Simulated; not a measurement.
# Lattice dynamics of LiAg (Pm-3m), part 2 of 2

Aim: the vibrations of LiAg (Pm-3m), their spectra, and whether the structure is stable.

DFT PBEsol, scalar-relativistic, plane waves, PAW; PAW set soft_1.

So far. Step 3 (Tight relaxation): The forces vanish by symmetry and the pressure is -0.001 GPa, within the tolerances set. The cell now holds 15.04 Å³/atom. Step 4 (Linear response at the zone centre): Before it was imposed, the acoustic sum rule was missed by 3.4e-5 eV/Å². Small misses are needed for a sound result but don't prove that mesh and cutoff are converged. The lowest optical mode is real, 338 cm⁻¹. The relaxed cell has a = 3.110 Å (conventional setting).

**5. Phonons on a q mesh**

Stability and thermal properties need the whole zone. Linear response on a 4×4×4 q mesh gives force constants as far as a supercell of that size would.

File input.yaml:

```yaml
crystal:
  lattice:
    - [3.1100846828, 0.0, 0.0]
    - [0.0, 3.1100846828, 0.0]
    - [0.0, 0.0, 3.1100846828]
  atoms:
    - { symbol: Li, position: [0.0, 0.0, 0.0] }
    - { symbol: Ag, position: [0.5, 0.5, 0.5] }
kpoints:
  mp_grid: { grid: [16, 16, 16] }
hamiltonian:
  xc: pbesol
  pseudopotentials: { kind: paw, paw: { folder: soft_1 }, xc_functional: pbe }
scf:
  occupations: { method: methfessel_paxton, width: 0.2 }
output:
  eigenvalues: true
phonons:
  method: dfpt
  qmesh: [4, 4, 4]
  temperatures: { t_max: 1000, t_step: 50 }
  qpath:
    path:
      - [[0.0, 0.0, 0.0], [0.0, 0.5, 0.0], [0.5, 0.5, 0.0], [0.0, 0.0, 0.0], [0.5, 0.5, 0.5], [0.0, 0.5, 0.0]]
      - [[0.5, 0.5, 0.5], [0.5, 0.5, 0.0]]
    npoints: 10
```

Started as:

```
$ dft run input.yaml --threads 4 --pin off --max-ram 10240MiB --backend cpu --events-out ev --progress --plain --runs-dir out
```

Numbers of over 12 decimals in the logs are rounded to 6 here.

What it wrote:

```text
[...]
Crystal: 2 atoms, lattice volume = 30.083 Å³
Basis set: ecut = 420 eV, 619 PW (Γ), exchange–correlation on 48×48×48 points (8 copies of the dense FFT grid, shifted against one another)
Bands: 15, of which v1, the nominal top of the filled ones, is band 11 counted from 1 (10 counted from 0)
Symmetry: 48 space group operations
k-points: 165 of 4096
[...]
SCF iter   1: F=—  HF=-7726.710372 eV  |F-HF|=—  |Δ(HF+E_count)|=         —  Δρ=1.04e-1  dr2=4.38e0  ethr=3.10e-3  ⟨swp⟩=4.1  Hψ=10909  notcnv=0
[...]
SCF iter   9: F=-7725.675251 eV  HF=-7725.675251 eV  |F-HF|=0.00e0  |Δ(HF+E_count)|=  5.09e-11  S|Δr|=    0.00e0  Δρ=6.70e-8  dr2=1.84e-12  ethr=1.00e-12  ⟨swp⟩=5.5  Hψ=9964  notcnv=0
SCF 1 converged in 9 iterations: F = -7725.675251 eV  dr2 = 1.84e-12
[...]
SCF iter   2: F=-7725.675251 eV  HF=-7725.675251 eV  |F-HF|=3.64e-12  |Δ(HF+E_count)|=  1.67e-10  S|Δr|=    0.00e0  Δρ=1.25e-7  dr2=3.99e-12  ethr=1.00e-12  ⟨swp⟩=5.1  Hψ=9457  notcnv=0
SCF 2 converged in 2 iterations: F = -7725.675251 eV  dr2 = 3.99e-12
phonons: the bands overlap, so this run is a metal and interpolates without the dipole-dipole term. If the crystal is really an insulator or semiconductor, its LO-TO splitting is missing
NSCF: frozen V_eff on 165 k-points
WARN: eigensolver did not converge in 3 slots of this pass, the one above among them; of largest residual over every band (k=110): 1 band(s) unlocked (lowest unlocked band 14, counted from 0; max residual 2.77e-4 eV among the unlocked bands, 2.77e-4 eV over every band); of lowest unlocked band (k=82): band 14
[...]
DFPT response loops at q = (0, 0, 0) (fractional): preconditioner auto → Kerker (q_TF=auto, 2.590 Å⁻¹) (partly filled bands, converged f_vac=0.000); β = 1.00, the filter's whole step (`scf.mixing.beta` (0.50) is not read by the response loops under this deck's `scf.mixing.preconditioner`; to damp them name `kerker` or `kerker_dos`, under which they read `scf.mixing.beta`, and type it under 1.00, their step now; both keys bind the ground state too); Broyden in place of MSR1
[...]
SCF converged after 9 iterations
[...]
Free energy (F): -7725.675251 eV
[...]
Internal energy: -7725.674559 eV  (E = F + TS)
E sigma→0 (E₀):  -7725.675078 eV
Entropy (-TS):   -0.000692 eV (-0.346 meV/atom)
Fermi energy:    10.764764 eV
[...]
--- Band table (eV; the first three rows and the last of 165) ---
  k-point 0: bands = [... 7 lower, 5.3032, 6.8579, 6.8579, 6.8579, 17.8077, 17.8077, 17.8077, 22.7367]
  k-point 1: bands = [... 7 lower, 5.3331, 6.8333, 6.8333, 6.8599, 17.3714, 17.9014, 17.9014, 22.7271]
  k-point 2: bands = [... 7 lower, 5.4383, 6.7643, 6.7643, 6.8658, 16.3686, 18.1778, 18.1778, 22.6985]
  k-point 164: bands = [... 7 lower, 5.2967, 7.3970, 7.3970, 15.2270, 15.2270, 15.2270, 17.2994, 17.2994]
--- Phonons (Γ-DFPT): 2 representative perturbations + reference (Σ response iterations 6) ---
  ASR residual: 2.240e-5 → 0.000e0 eV/Å²; symmetrization residual: 3.344e-7 eV/Å²
  ASR residual per site (eV/Å²): 1.02e-5 2.24e-5
  Γ frequencies (cm⁻¹): 0.00 0.00 0.00 337.62 337.62 337.62
--- Phonons (arbitrary-q DFPT): 10 irreducible q on the 4×4×4 mesh ---
  q = [0.0000, 0.0000, 0.0000] (star 1, of the zone-centre solve; hermiticity 2.45e-7, symmetrization 1.77e-12): -0.00 -0.00 -0.00 337.62 337.62 337.62
  q = [0.0000, 0.0000, 0.2500] (star 6, 4 solved perturbations in 4032 linear systems a pass and spin channel, the states on 1296 of 4096 k-point pairs; hermiticity 2.09e-7, symmetrization 4.74e-12): 59.25 59.25 64.92 331.76 331.76 353.73
[...]
q = [0.0000, 0.2500, -0.5000] (star 12, 6 solved perturbations on 1296 of 4096 k-point pairs; hermiticity 4.75e-7, symmetrization 5.63e-14): 63.41 66.57 92.20 316.14 347.45 370.35
[...]
sum rule: each row above includes the acoustic sum rule's correction from the zone centre's row sums; it moved no ω² by more than (0.63 cm⁻¹)²
  mesh force constants: q→R imaginary residual 3.61e-18; ASR residual 2.240e-5 → 0.000e0 eV/Å²; symmetrization residual 3.109e-15 eV/Å²
  interpolated dispersion: 62 rows × 6 modes
  density of states and harmonic sums: on the 20×20×20 q-mesh, interpolated from the force constants of a 4×4×4 supercell (no non-analytic term)
  largest difference from the sums on the solved wave vectors: F 1.05e-2 eV, S 1.42e-5 and C_V 3.62e-6 eV/K
  zero-point energy: 0.077832 eV/cell   skipped modes (ω ≤ 0): 6, of them read as no rigid motion or as one in doubt: 3 (4.500e-3 modes/cell left out, lowest -8.75 cm⁻¹)   left out of the sums: 8.12e-4 of the cell's modes: C_V's classical limit lies that fraction below 3 k_B per atom; for a crystal, a wire or a layer, F and S can be off by more, and a phonons.interpolated_qmesh denser along its periods is the remedy for the sampling
```

Wall time 6.6 min (4 threads of Arm Neoverse V1, shared host); peak memory 2.3 GiB; 26 min of CPU time.

Numbers from this step:

| Quantity | Value |
| --- | --- |
| sum-rule residual before enforcement | 2.24e-5 eV/Å² |
| lowest frequency on the path | -8.745 cm⁻¹ |
| highest frequency on the path or at a solved wavevector | 388.0 cm⁻¹ |
| lowest mode on the q mesh (acoustic modes at Γ apart) | 22.4 cm⁻¹ |

Frequencies (cm⁻¹) solved at each irreducible wavevector; negative means imaginary. Frequencies by wavevector, by row:

```
q in reciprocal lattice units  star  mode 1  mode 2  mode 3  mode 4  mode 5  mode 6
                        0 0 0     1       0       0       0   337.6   337.6   337.6
                     0 0 0.25     6    59.2    59.2    64.9   331.8   331.8   353.7
                     0 0 -0.5     3    89.5    89.5    89.7   328.1   328.1   380.1
                  0 0.25 0.25    12    22.4    74.5    84.4   323.7     345   352.6
                  0 0.25 -0.5    12    63.4    66.6    92.2   316.1   347.4   370.4
                  0 -0.5 -0.5     3    40.6    40.6      94   291.9   359.3   359.3
               0.25 0.25 0.25     8    65.1    65.1    81.7   343.1   352.1   352.1
               0.25 0.25 -0.5    12    68.3    71.8    83.2   339.6     361   368.7
               0.25 -0.5 -0.5     6    74.7    74.7    88.7   352.7   376.6   376.6
               -0.5 -0.5 -0.5     1      90      90      90     388     388     388
```

Interpolated from a 4×4×4 q mesh. The phonon branches at the labelled points (cm⁻¹):

```
    point  branch 1  branch 2  branch 3  branch 4  branch 5  branch 6
        Γ         0         0         0       338       338       338
  halfway        59        59        65       332       332       354
        X        90        90        90       328       328       380
  halfway        63        67        92       316       348       370
        M        41        41        94       292       359       359
  halfway        22        74        84       324       345       353
        Γ         0         0         0       338       338       338
  halfway        65        65        82       343       352       352
        R        90        90        90       388       388       388
  halfway        68        72        83       340       361       369
        X        90        90        90       328       328       380
jump to R        90        90        90       388       388       388
  halfway        75        75        89       353       377       377
        M        41        41        94       292       359       359
```

The phonon branches as a text plot (rows in cm⁻¹):

```
    380 |      *****                       *********  ********
    363 |    **     *********            ***      ****      * ***
    347 | ***      **     *******   *******        ****      *
    330 |**********          **********              *****
    314 |          **     ***                                 **
    297 |            *****                                      *
    281 |
    264 |
    248 |
    231 |
    214 |
    198 |
    181 |
    165 |
    148 |
    132 |
    115 |
     99 |         ********                                    ***
     82 |     *****       *****      *************************
     66 |   **     **     *   **    *   *          ****       *
     49 |  *        *** **     **      *                       **
     33 | **           ******   ** * **
     16 |*                   **  * **
      0 |                      ****
         Γ      X      M          Γ            R        X|R     M
```

Tetrahedra on a 20×20×20 mesh, mean over bins of 5 cm-1. Interpolated from a 4×4×4 q mesh. Table of phonon density of states by wavenumber; read off at these points:

wavenumber (cm⁻¹), phonon density of states (1/cm⁻¹/cell) and a bar:
```
       -8      0.000 
        2      0.001 
       12      0.002 #
       22      0.005 #
       38      0.013 ####
       48      0.025 #######
       58      0.035 ##########
       68      0.053 ###############
       78      0.063 ##################
       88      0.107 ##############################
       98      0.000 
      108      0.000 
      122      0.000 
      132      0.000 
      142      0.000 
      152      0.000 
      162      0.000 
      172      0.000 
      182      0.000 
      198      0.000 
      208      0.000 
      218      0.000 
      228      0.000 
      238      0.000 
      248      0.000 
      258      0.000 
      272      0.000 
      282      0.000 
      292      0.000 
      302      0.004 #
      312      0.008 ##
      322      0.023 #######
      332      0.056 ################
      342      0.042 ############
      358      0.049 ##############
      368      0.066 ##################
      378      0.022 ######
      388      0.004 #
```

Phonopy on the run's constants, 19x19x19 mesh, Gaussian sigma 3.1 cm-1. Interpolated from a 4×4×4 q mesh. Partial phonon density of states against wavenumber; read off at these points; values in 1/cm⁻¹/cell:

```
wavenumber (cm⁻¹)       Ag       Li
            -10.0   3.1e-4   2.3e-5
              0.0   1.9e-4   1.0e-5
             10.0  0.00215   1.3e-4
             20.0  0.00327   1.9e-4
             30.0  0.00814   4.4e-4
             40.0   0.0170   8.3e-4
             50.0   0.0259  0.00111
             60.0   0.0373  0.00129
             70.0   0.0569   0.0014
             80.0   0.0744   7.6e-4
             86.2   0.0987   3.5e-4
             90.0   0.0644   1.4e-4
            100.0   8.4e-4        0
            110.0        0        0
            120.0        0        0
            130.0        0        0
            140.0        0        0
            150.0        0        0
            160.0        0        0
            170.0        0        0
            180.0        0        0
            190.0        0        0
            200.0        0        0
            210.0        0        0
            220.0        0        0
            230.0        0        0
            240.0        0        0
            250.0        0        0
            260.0        0        0
            270.0        0        0
            280.0        0        0
            290.0        0   3.0e-4
            300.0        0  0.00295
            310.0   2.2e-5  0.00736
            320.0   1.8e-4   0.0180
            330.0  0.00122   0.0533
            331.3  0.00136   0.0538
            340.0  0.00140   0.0481
            350.0   9.9e-4   0.0405
            360.0  0.00141   0.0554
            363.6  0.00154   0.0622
            370.0   9.5e-4   0.0496
            380.0   1.2e-4   0.0167
            390.0   1.9e-6  0.00196
            400.0        0        0
```

Second derivatives of the energy by pair, one row for each kind of neighbour of each atom listed. Each entry sums the pair over the periodic images of the supercell that the q mesh stands for, and in a polar crystal it holds the long-range dipole part too. Force constants by pair, by row:

```
atom  neighbour  distance (Å)  third of the trace (eV/Å²)  along the pair's line (eV/Å²)
 Li1     itself             0                       3.047                              –
 Li1         Ag         2.693                     -0.3229                         -1.039
 Li1         Li          3.11                     -0.0679                        -0.2077
 Li1         Li         4.398                      0.0208                         0.0314
 Li1         Ag         5.157                     -0.0102                        -0.0312
 Li1         Li         5.387                     -0.0293                        -0.0773
 Li1         Li          6.22                    -9.00e-4                        -0.0112
 Li1         Ag         6.778                      0.0048                         0.0099
 Li1         Li         6.954                      0.0053                         0.0091
 Ag2     itself             0                       3.048                              –
 Ag2         Li         2.693                     -0.3229                         -1.039
 Ag2         Ag          3.11                     -0.0519                        -0.0393
 Ag2         Ag         4.398                     -0.0195                        -0.0685
 Ag2         Li         5.157                     -0.0102                        -0.0312
 Ag2         Ag         5.387                      0.0025                         0.0247
 Ag2         Ag          6.22                        0.05                         0.1595
 Ag2         Li         6.778                      0.0048                         0.0099
 Ag2         Ag         6.954                       0.005                         0.0058
```

Symmetry leaves 10 wavevectors to solve. The lowest mode among them, the acoustic zeros apart, lies at q = (0, 0.25, 0.25) and is real, 22.4 cm⁻¹. Between them the interpolated path dips to 9i cm⁻¹.

**6. Another isotope, element Ag, natural mass 107.868 amu**

An isotope changes the mass and not the force constants, so no new electronic calculation is needed; the shifts show which modes move this element.

The same force constants with the mass of Ag changed from 107.868 to 108.905 u (phonopy, no LO-TO term). Both lists are sorted by frequency; levels can cross, so a row need not hold one and the same mode. Modes under 3 cm⁻¹ are left out. Isotope shifts, by row:

```
          q  rank  natural mass (cm⁻¹)  changed mass (cm⁻¹)
      0 0 0     4                337.6                337.5
      0 0 0     5                337.6                337.5
      0 0 0     6                337.6                337.5
   0 0 0.25     1                59.25                58.98
   0 0 0.25     2                59.25                58.98
   0 0 0.25     3                64.92                64.61
   0 0 0.25     4                331.8                331.7
   0 0 0.25     5                331.8                331.7
   0 0 0.25     6                353.7                353.7
   0 0 -0.5     1                89.54                89.12
   0 0 -0.5     2                89.54                89.12
   0 0 -0.5     3                89.72                 89.3
   0 0 -0.5     4                328.1                328.1
   0 0 -0.5     5                328.1                328.1
   0 0 -0.5     6                380.1                380.1
0 0.25 0.25     1                 22.4                 22.3
0 0.25 0.25     2                 74.5                74.16
0 0.25 0.25     3                84.39                83.99
0 0.25 0.25     4                323.7                323.7
0 0.25 0.25     5                  345                344.9
0 0.25 0.25     6                352.6                352.6
```

A mode of this element alone would shift by -0.48 %. The highest zone-centre frequency without the field goes from 337.6 to 337.5 cm⁻¹ (-0.0 %). The product of the frequency ratios over all optical modes at Γ is 0.999; the product rule, (m/m′)^(3k/2) (M′/M)^(3/2) with k = 1 such atoms and M the mass of the cell, gives 0.999.

**7. Another isotope, element Li, natural mass 6.94 amu**

The same for Li, from 6.94 to 6.02 u.

The same force constants with the mass of Li changed from 6.940 to 6.015 u (phonopy, no LO-TO term). Both lists are sorted by frequency; levels can cross, so a row need not hold one and the same mode. Modes under 3 cm⁻¹ are left out. Isotope shifts, by row:

```
          q  rank  natural mass (cm⁻¹)  changed mass (cm⁻¹)
      0 0 0     4                337.6                361.2
      0 0 0     5                337.6                361.2
      0 0 0     6                337.6                361.2
   0 0 0.25     1                59.25                59.39
   0 0 0.25     2                59.25                59.39
   0 0 0.25     3                64.92                   65
   0 0 0.25     4                331.8                355.5
   0 0 0.25     5                331.8                355.5
   0 0 0.25     6                353.7                379.4
   0 0 -0.5     1                89.54                89.54
   0 0 -0.5     2                89.54                89.54
   0 0 -0.5     3                89.72                89.72
   0 0 -0.5     4                328.1                352.4
   0 0 -0.5     5                328.1                352.4
   0 0 -0.5     6                380.1                408.3
0 0.25 0.25     1                 22.4                22.48
0 0.25 0.25     2                 74.5                74.61
0 0.25 0.25     3                84.39                84.39
0 0.25 0.25     4                323.7                347.2
0 0.25 0.25     5                  345                369.2
0 0.25 0.25     6                352.6                378.7
```

A mode of this element alone would shift by +7.41 %. The highest zone-centre frequency without the field goes from 337.6 to 361.2 cm⁻¹ (+7.0 %). The product of the frequency ratios over all optical modes at Γ is 1.224; the product rule, (m/m′)^(3k/2) (M′/M)^(3/2) with k = 1 such atoms and M the mass of the cell, gives 1.224.

**8. Outcome**

```json
{
  "space group after relaxation (within 0.01 Å)": "Pm-3m",
  "volume per atom": "15.0 Å³",
  "electronic character": "no gap on this mesh",
  "highest optical mode at the zone centre (no LO-TO term)": "338 cm⁻¹",
  "lowest optical zone-centre mode": "338 cm⁻¹",
  "lowest mode on the q mesh (acoustic modes at Γ apart)": "22.4 cm⁻¹",
  "highest frequency on the path or at a solved wavevector": "388 cm⁻¹",
  "imaginary modes on the 4×4×4 q mesh": "none"
}
```

What this shows: No mode is imaginary at the 10 irreducible wavevectors solved, but between them the interpolated path dips to 8.7i cm⁻¹, so stability is not settled. The optical modes at Γ form one degenerate level at 338 cm⁻¹. The highest mode in this list at Γ, 337.6 cm⁻¹, is mostly motion of Li (94 % of the kinetic energy). With no gap, or one that is small against the smearing, the frequencies hang on the k mesh and the smearing, most of all near Kohn anomalies. The PAW files were made for PBE and serve the other functionals too. A phonon run warned that its eigensolver left some bands unconverged in a pass. These are harmonic frequencies at zero temperature: anharmonic shifts, linewidths and thermal expansion are left out.

[Logs are printed without paths, hosts, clocks, repeated set-up lines and the standing remarks that a program may print on its own settings, such as how far it seeks lower states.]

[Hosts, paths, dates, database ids (printed as entryN), source tags and the programs' standing remarks are cut or masked in the printed files.]
